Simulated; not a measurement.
# ZrIr (Pm-3m): following an unstable mode, part 2 of 3

Wanted: the energy along a soft mode of ZrIr (Pm-3m) and the structure at the end.

DFT PBEsol, scalar-relativistic, plane waves, PAW; PAW set soft_1.

So far, highest frequency on the path or at a solved wavevector (cm⁻¹): step 2 (the dispersion) 229. Also lowest frequency on the path (cm⁻¹): step 2 -65.9.

## 4. The mode frozen in, largest atomic shift 0.08 Å

The atoms are moved along the unstable eigenvector, the largest shift by 0.08 Å, with the cell fixed.

input.yaml

```yaml
crystal:
  lattice:
    - [-3.2669493626, 0.0, 3.2669493626]
    - [-3.2669493626, 3.2669493626, 0.0]
    - [-6.5338987252, -3.2669493626, -3.2669493626]
  atoms:
    - { symbol: Zr, position: [0.8722974261, 0.8722974261, 0.3831077216] }
    - { symbol: Zr, position: [0.625, 0.625, 0.125] }
    - { symbol: Zr, position: [0.3777025739, 0.3777025739, 0.8668922784] }
    - { symbol: Zr, position: [0.125, 0.125, 0.625] }
    - { symbol: Ir, position: [0.7464655083, 0.7464655083, 0.7606034751] }
    - { symbol: Ir, position: [0.5035344917, 0.5035344917, 0.4893965249] }
    - { symbol: Ir, position: [0.2535344917, 0.2535344917, 0.2393965249] }
    - { symbol: Ir, position: [-0.0035344917, -0.0035344917, 0.0106034751] }
kpoints:
  mp_grid: { grid: [10, 10, 10] }
hamiltonian:
  xc: pbesol
  pseudopotentials: { kind: paw, paw: { folder: soft_1 }, xc_functional: pbe }
scf:
  occupations: { method: methfessel_paxton, width: 0.2 }
output:
  forces: true
  stress: true
  eigenvalues: true
```

On the command line:

```sh
> dft run input.yaml --threads 4 --pin off --max-ram 10240MiB --backend cpu --events-out ev --progress --plain --runs-dir out
```

Numbers of over 12 decimals in the logs are rounded to 6 here.

What it wrote:

```text
[...]
Crystal: 8 atoms, lattice volume = 139.472 Å³
Basis set: ecut = 420 eV, 2743 PW (Γ), exchange–correlation on 64×64×108 points (8 copies of the dense FFT grid, shifted against one another)
Bands: 70, of which v1, the nominal top of the filled ones, is band 58 counted from 1 (57 counted from 0)
Symmetry: 12 space group operations
[...]
k-points: 116 of 1000
[...]
k-point 0: bands = [... 54 lower, 17.4877, 17.4881, 19.2987, 19.2987, 21.1277, 21.1277, 21.1668, 21.1668, ... 8 higher]
  k-point 1: bands = [... 54 lower, 17.4760, 17.5147, 19.3329, 19.3329, 20.9917, 20.9917, 21.2110, 21.2110, ... 8 higher]
  k-point 2: bands = [... 54 lower, 17.4411, 17.5939, 19.4314, 19.4314, 20.7788, 20.7788, 21.1819, 21.1819, ... 8 higher]
  k-point 115: bands = [... 54 lower, 17.7407, 17.9247, 19.8462, 19.9567, 20.0159, 20.1518, 20.3337, 20.4488, ... 8 higher]
[key lines of the parts left out:]
SCF converged after 8 iterations
Free energy (F): -63722.518942 eV
Fermi energy:    19.871833 eV
P = ⅓ Tr σ = 0.2130 GPa (2.130 kbar)
```

Run time: 16 s. Hardware: 4 threads of Arm Neoverse V2, shared host; peak memory 1 GiB; 62 s of CPU time.

This step gave:

| Property | Result |
| --- | --- |
| pressure | 0.2130 GPa |
| energy from the undistorted cell | -1.391 meV/atom |

The energy, extrapolated to zero smearing, is -1.39 meV/atom against the undistorted cell.

The run ends at a pressure of 0.21 GPa, with forces up to 0.18 eV/Å.

## 5. Energy along the mode, all amplitudes (two of the runs are shown above)

An imaginary frequency means negative curvature, so the energy should fall and then rise again as anharmonic terms take over.

Numbers from this step:

```yaml
depth_at_the_lowest_point_sampled: 1.391 meV/atom
largest_atomic_shift_at_that_point: 0.08 Å
```

The energy from the parent by largest atomic shift:

| largest atomic shift (Å) | energy from the parent (meV/atom) |
| --- | --- |
| 0.0000 | 0 |
| 0.0400 | -0.718 |
| 0.0800 | -1.39 |
| 0.1400 | 2.78 |
| 0.2200 | 28.6 |

Displacement at unit largest shift by atom:

| atom | x (Å) | y (Å) | z (Å) | size |
| --- | --- | --- | --- | --- |
| Zr1 | -0.441 | -0.441 | -0.441 | 0.764 |
| Zr2 | 0.000 | 0.000 | 0.000 | 0.000 |
| Zr3 | 0.441 | 0.441 | 0.441 | 0.764 |
| Zr4 | 0.000 | 0.000 | 0.000 | 0.000 |
| Ir5 | -0.577 | -0.577 | -0.577 | 0.999 |
| Ir6 | 0.577 | 0.577 | 0.577 | 0.999 |
| Ir7 | 0.577 | 0.577 | 0.577 | 0.999 |
| Ir8 | -0.577 | -0.577 | -0.577 | 0.999 |

The lowest of the steps tried is at 0.08 Å, 1.39 meV/atom below the parent; the bottom of the well need not coincide with a step.

## 6. Relaxation from the frozen mode

Starting from the lowest point found, all atoms and the cell are let go, so that strain and other modes of the same symmetry can join in.

Edit input.yaml of step 4 so:

```diff
@@ -25 +25,6 @@
   eigenvalues: true
+relax:
+  adjacent_minimum: "off"
+  f_tol: 0.002
+  max_steps: 120
+  cell: { stress_tol: 0.03 }
```

What it wrote:

```text
[...]
Crystal: 8 atoms, lattice volume = 139.472 Å³
Basis set: ecut = 420 eV, 2743 PW (Γ), exchange–correlation on 64×64×108 points (8 copies of the dense FFT grid, shifted against one another)
Bands: 70, of which v1, the nominal top of the filled ones, is band 58 counted from 1 (57 counted from 0)
Symmetry: 12 space group operations
[...]
k-points: 116 of 1000
[...]
SCF iter   1: F=—  HF=-63727.494355 eV  |F-HF|=—  |Δ(HF+E_count)|=         —  Δρ=1.31e-1  dr2=4.25e1  ethr=3.10e-3  ⟨swp⟩=4.9  Hψ=24971  notcnv=0
[...]
SCF iter   8: F=-63722.518942 eV  HF=-63722.518942 eV  |F-HF|=7.81e-8  |Δ(HF+E_count)|=   1.09e-7  S|Δr|=    0.00e0  Δρ=4.76e-6  dr2=8.80e-8  ethr=8.62e-11  ⟨swp⟩=9.0  Hψ=33651  notcnv=0
SCF 1 converged in 8 iterations: F = -63722.518942 eV  dr2 = 8.80e-8
[...]
relax step   1: F+E_penalty+E_count = -63722.51894199 eV  Δ(F+E_penalty+E_count) = +0.000e0 eV  max|allowed force component| = 1.047e-1 eV/Å  Δτ_max = 0.0000 Å  P = +0.213 GPa  Ω = 139.472 Å³  (8 SCF iters, dr2 threshold 1.00e-7 eV, accepted)
Crystal: 8 atoms, lattice volume = 140.139 Å³
Basis set: ecut = 420 eV, 2767 PW (Γ), exchange–correlation on 64×64×108 points (8 copies of the dense FFT grid, shifted against one another)
[...]
iter 1 solved again at ethr=6.41e-5 eV; its pass at ethr=3.10e-3 eV (dr2=7.43e-2 eV) is discarded
[...]
SCF iter   5: F=-63722.540134 eV  HF=-63722.540134 eV  |F-HF|=4.43e-7  |Δ(HF+E_count)|=   2.15e-6  S|Δr|=    0.00e0  Δρ=1.54e-5  dr2=6.43e-7  ethr=6.90e-10  ⟨swp⟩=6.5  Hψ=34888  notcnv=0
SCF 2 converged in 5 iterations: F = -63722.540134 eV  dr2 = 6.43e-7
relax step   2: F+E_penalty+E_count = -63722.54013362 eV  Δ(F+E_penalty+E_count) = -2.119e-2 eV  max|allowed force component| = 1.082e-1 eV/Å  Δτ_max = 0.0450 Å  P = -0.534 GPa  Ω = 140.139 Å³  energy of the carried Pulay correction = -1.123e-4 eV  (5 SCF iters, dr2 threshold 8.00e-7 eV, accepted)
Crystal: 8 atoms, lattice volume = 139.940 Å³
Basis set: ecut = 420 eV, 2755 PW (Γ), exchange–correlation on 64×64×108 points (8 copies of the dense FFT grid, shifted against one another)
[...]
SCF iter   5: F=-63722.556202 eV  HF=-63722.556203 eV  |F-HF|=4.08e-7  |Δ(HF+E_count)|=   2.06e-6  S|Δr|=    0.00e0  Δρ=1.85e-5  dr2=6.94e-7  ethr=6.90e-10  ⟨swp⟩=4.5  Hψ=35977  notcnv=0
SCF 3 converged in 5 iterations: F = -63722.556202 eV  dr2 = 6.94e-7
relax step   3: F+E_penalty+E_count = -63722.55620222 eV  Δ(F+E_penalty+E_count) = -1.607e-2 eV  max|allowed force component| = 1.141e-1 eV/Å  Δτ_max = 0.0543 Å  P = +0.183 GPa  Ω = 139.940 Å³  energy of the carried Pulay correction = -7.877e-5 eV  (5 SCF iters, dr2 threshold 8.00e-7 eV, accepted)
[...]
relax step   4: F+E_penalty+E_count = -63722.56788303 eV  Δ(F+E_penalty+E_count) = -1.168e-2 eV  max|allowed force component| = 1.081e-1 eV/Å  Δτ_max = 0.0499 Å  P = -0.505 GPa  Ω = 140.663 Å³  energy of the carried Pulay correction = -2.001e-4 eV  (6 SCF iters, dr2 threshold 8.00e-7 eV, accepted)
[...]
relax step   5: F+E_penalty+E_count = -63722.57421642 eV  Δ(F+E_penalty+E_count) = -6.333e-3 eV  max|allowed force component| = 4.038e-2 eV/Å  Δτ_max = 0.0417 Å  P = +0.402 GPa  Ω = 139.886 Å³  energy of the carried Pulay correction = -6.981e-5 eV  (6 SCF iters, dr2 threshold 8.00e-7 eV, accepted)
[...]
relax step   6: F+E_penalty+E_count = -63722.57543553 eV  Δ(F+E_penalty+E_count) = -1.219e-3 eV  max|allowed force component| = 1.878e-2 eV/Å  Δτ_max = 0.0124 Å  P = -0.194 GPa  Ω = 140.243 Å³  energy of the carried Pulay correction = -1.298e-4 eV  (5 SCF iters, dr2 threshold 5.26e-7 eV, accepted)
[...]
relax step   7: F+E_penalty+E_count = -63722.57569517 eV  Δ(F+E_penalty+E_count) = -2.596e-4 eV  max|allowed force component| = 3.292e-3 eV/Å  Δτ_max = 0.0062 Å  P = +0.027 GPa  Ω = 140.137 Å³  energy of the carried Pulay correction = -1.119e-4 eV  (5 SCF iters, dr2 threshold 1.01e-7 eV, accepted)
[...]
relax step   8: F+E_penalty+E_count = -63722.57569972 eV  Δ(F+E_penalty+E_count) = -4.553e-6 eV  max|allowed force component| = 4.666e-4 eV/Å  Δτ_max = 0.0007 Å  P = +0.002 GPa  Ω = 140.151 Å³  energy of the carried Pulay correction = -1.143e-4 eV  (5 SCF iters, dr2 threshold 2.38e-9 eV, accepted)
Basis set: ecut = 420 eV, 2785 PW (Γ), exchange–correlation on 64×64×120 points (8 copies of the dense FFT grid, shifted against one another)
[...]
SCF iter   4: F=-63722.575802 eV  HF=-63722.575802 eV  |F-HF|=1.46e-11  |Δ(HF+E_count)|=  1.46e-10  S|Δr|=    0.00e0  Δρ=1.46e-7  dr2=2.12e-11  ethr=1.00e-12  ⟨swp⟩=6.1  Hψ=37216  notcnv=0
SCF 9 converged in 4 iterations: F = -63722.575802 eV  dr2 = 2.12e-11
relax step   9: F+E_penalty+E_count = -63722.57580205 eV  Δ(F+E_penalty+E_count) = -1.023e-4 eV  max|allowed force component| = 4.879e-4 eV/Å  Δτ_max = 0.0000 Å  P = +0.002 GPa  Ω = 140.151 Å³  stress off target by 4.43e-3 GPa  SCF on the basis re-selected at this cell (its energy is not comparable with the rows above)  (4 SCF iters)
basis re-selected at this cell: Δ(F+E_penalty+E_count) = -1.023e-4 eV, ΔP = -0.000 GPa vs the last step (what re-selecting the basis moved, of the pressure what is left beyond the Pulay correction that the steps carried, after the strain that the cell walked since its last selection, with what the two solves' SCF thresholds leave and, on support functions, any second-order correction that the steps lacked; it is no measure of the basis error at this ecutwfc). The dense FFT grid was sized anew with the basis: this SCF ran on 32×32×60 points, the steps before it on 32×32×54, so part of this shift can come from that change (see relax.cell in the input reference). [rest of the remark cut]
SCF converged after 4 iterations
[...]
Free energy (F): -63722.575802 eV
[...]
Internal energy: -63722.575608 eV  (E = F + TS)
E sigma→0 (E₀):  -63722.575753 eV
Entropy (-TS):   -0.000194 eV (-0.024 meV/atom)
Fermi energy:    19.664731 eV
[...]
--- Forces (eV/Å), atoms counted from 1 ---
  atom   1  Zr     0.00046892     0.00046892     0.00046892
  atom   2  Zr     0.00000000     0.00000000     0.00000000
  atom   3  Zr    -0.00046892    -0.00046892    -0.00046892
  atom   4  Zr     0.00000000    -0.00000000     0.00000000
  atom   5  Ir    -0.00048793    -0.00048793    -0.00048793
  atom   6  Ir     0.00048793     0.00048793     0.00048793
  atom   7  Ir     0.00043019     0.00043019     0.00043019
  atom   8  Ir    -0.00043019    -0.00043019    -0.00043019
  max |Σ_I F_I| component: 2.82e-18 eV/Å
--- Stress (GPa, compression-positive) ---
        0.002032       0.001200       0.001200
        0.001200       0.002032       0.001200
        0.001200       0.001200       0.002032
  P = ⅓ Tr σ = 0.0020 GPa (0.020 kbar)
--- Band table (eV; the first three rows and the last of 116) ---
  k-point 0: bands = [... 54 lower, 17.4214, 17.5600, 19.0685, 19.0685, 20.9280, 20.9280, 20.9288, 20.9288, ... 8 higher]
  k-point 1: bands = [... 54 lower, 17.4081, 17.5826, 19.1012, 19.1012, 20.7760, 20.7760, 21.0232, 21.0232, ... 8 higher]
  k-point 2: bands = [... 54 lower, 17.4306, 17.6430, 19.1938, 19.1938, 20.5803, 20.5803, 21.0582, 21.0582, ... 8 higher]
  k-point 115: bands = [... 54 lower, 17.6908, 17.9127, 19.4978, 19.7799, 19.8413, 19.9633, 20.3277, 20.5005, ... 8 higher]
--- Relaxed structure (8 steps of the walk, 8 accepted, 1 SCFs on fresh bases) ---
  F+E_penalty+E_count = -63722.57580205 eV   max|allowed force component| = 4.879e-4 eV/Å   (the final SCF, on the basis selected at the relaxed cell)
  cell:  # Å, volume = 140.1512 Å³
    - [-3.240224, 0.0, 3.240224]
    - [-3.240224, 3.240224, 6.938893903907228e-18]
    - [-6.609794, -3.369570, -3.369570]
  atoms:
    - { symbol: Zr, position: [0.871954, 0.871954, 0.384139] }
    - { symbol: Zr, position: [0.625000, 0.625000, 0.125000] }
    - { symbol: Zr, position: [0.378046, 0.378046, 0.865861] }
    - { symbol: Zr, position: [0.125, 0.125, 0.625] }
    - { symbol: Ir, position: [0.740327, 0.740327, 0.779019] }
    - { symbol: Ir, position: [0.509673, 0.509673, 0.470981] }
    - { symbol: Ir, position: [0.252460, 0.252460, 0.242621] }
    - { symbol: Ir, position: [-0.00245969, -0.00245969, 0.00737906] }
```

Wall time 2.5 min (4 threads); peak memory 1.1 GiB; 9.7 min of CPU time.

Relaxation path:

| step | energy less that of the first step (eV) | largest force component (eV/Å) | pressure (GPa) | volume (Å³) |
| --- | --- | --- | --- | --- |
| 1 | 0.0000 | 0.1047 | 0.21 | 139.47 |
| 2 | -0.0212 | 0.1082 | -0.53 | 140.14 |
| 3 | -0.0373 | 0.1141 | 0.18 | 139.94 |
| 4 | -0.0489 | 0.1081 | -0.51 | 140.66 |
| 5 | -0.0553 | 0.0404 | 0.40 | 139.89 |
| 6 | -0.0565 | 0.0188 | -0.19 | 140.24 |
| 7 | -0.0568 | 0.0033 | 0.03 | 140.14 |
| 8 | -0.0568 | 0.0005 | 0.00 | 140.15 |
| 9* | -0.0569 | 0.0005 | 0.00 | 140.15 |

Relaxation steps marked * repeat the geometry before them on a plane-wave basis chosen anew for their cell, so energy and pressure can jump there.

Forces are held to the 12 operations that the run works with; a distortion that breaks them can't arise in this run.

| conventional cell, symmetrised | before | after | change |
| --- | --- | --- | --- |
| a (Å) | 4.620 | 4.582 | -0.8 % |
| b (Å) | 4.620 | 4.582 | -0.8 % |
| c (Å) | 22.634 | 23.121 | +2.2 % |
| volume (Å³/atom) | 17.43 | 17.52 | +0.5 % |

The atoms that moved most (Å, as changes of fractional coordinates times the final cell):

| atom | dx | dy | dz | length |
| --- | --- | --- | --- | --- |
| Ir6 | 0.082 | 0.082 | 0.082 | 0.142 |
| Ir5 | -0.082 | -0.082 | -0.082 | 0.142 |
| Ir8 | 0.014 | 0.014 | 0.014 | 0.025 |
| Ir7 | -0.014 | -0.014 | -0.014 | 0.025 |
| Zr3 | 0.005 | 0.005 | 0.005 | 0.008 |
| Zr1 | -0.005 | -0.005 | -0.005 | 0.008 |

Numbers from this step:

```
pressure        : 0.002032 GPa
volume per atom : 17.52 Å³
```

The distorted start has space group R-3m; the relaxation ends in R-3m.

## 7. The new phase in its own primitive cell

The relaxed structure is symmetrised, reduced to its primitive cell and relaxed tightly, as its phonons need.

input.yaml, the sections that differ from step 6:

```yaml
crystal:
  lattice:
    - [2.2911845575, 1.3228160211, 7.7070110842]
    - [-2.2911845575, 1.3228160211, 7.7070110842]
    - [0.0, -2.6456320421, 7.7070110842]
  atoms:
    - { symbol: Zr, position: [0.2469536017, 0.2469536017, 0.2469536017] }
    - { symbol: Zr, position: [0.0, 0.0, 0.0] }
    - { symbol: Zr, position: [0.7530463983, 0.7530463983, 0.7530463983] }
    - { symbol: Zr, position: [0.5, 0.5, 0.5] }
    - { symbol: Ir, position: [0.1153270972, 0.1153270972, 0.1153270972] }
    - { symbol: Ir, position: [0.8846729028, 0.8846729028, 0.8846729028] }
    - { symbol: Ir, position: [0.6274596856, 0.6274596856, 0.6274596856] }
    - { symbol: Ir, position: [0.3725403144, 0.3725403144, 0.3725403144] }
kpoints:
  mp_grid: { grid: [9, 9, 9] }
relax:
  adjacent_minimum: "off"
  f_tol: 0.001
  max_steps: 60
  cell: { stress_tol: 0.01 }
# hamiltonian, scf, output: as in step 6
```

What it wrote:

```text
[...]
atoms:
    - { symbol: Zr, position: [0.246918, 0.246918, 0.246918] }
    - { symbol: Zr, position: [0, 0, 0] }
    - { symbol: Zr, position: [0.753082, 0.753082, 0.753082] }
    - { symbol: Zr, position: [0.500000, 0.500000, 0.500000] }
    - { symbol: Ir, position: [0.115385, 0.115385, 0.115385] }
    - { symbol: Ir, position: [0.884615, 0.884615, 0.884615] }
    - { symbol: Ir, position: [0.627548, 0.627548, 0.627548] }
    - { symbol: Ir, position: [0.372452, 0.372452, 0.372452] }
[key lines of the parts left out:]
SCF converged after 4 iterations
Free energy (F): -63722.575448 eV
Fermi energy:    19.661922 eV
P = ⅓ Tr σ = -0.0022 GPa (-0.022 kbar)
```

Wall time 75 s (4 threads); peak memory 0.94 GiB; 4.9 min of CPU time.

Little changed from the start: no atom moved by 0.005 Å and no cell edge by 0.1 %.

Numbers from this step:

```yaml
pressure: -0.002223 GPa
```

The largest force component left is 0.096 meV/Å and the pressure is -0.002 GPa, within the tolerances set. The cell now holds 17.52 Å³/atom.

[end of part 2 of 3]

[Logs are printed without paths, hosts, clocks, repeated set-up lines and the standing remarks that a program may print on its own settings, such as how far it seeks lower states.]

[Hosts, paths, dates, database ids (printed as entryN), source tags and the programs' standing remarks are cut or masked in the printed files.]
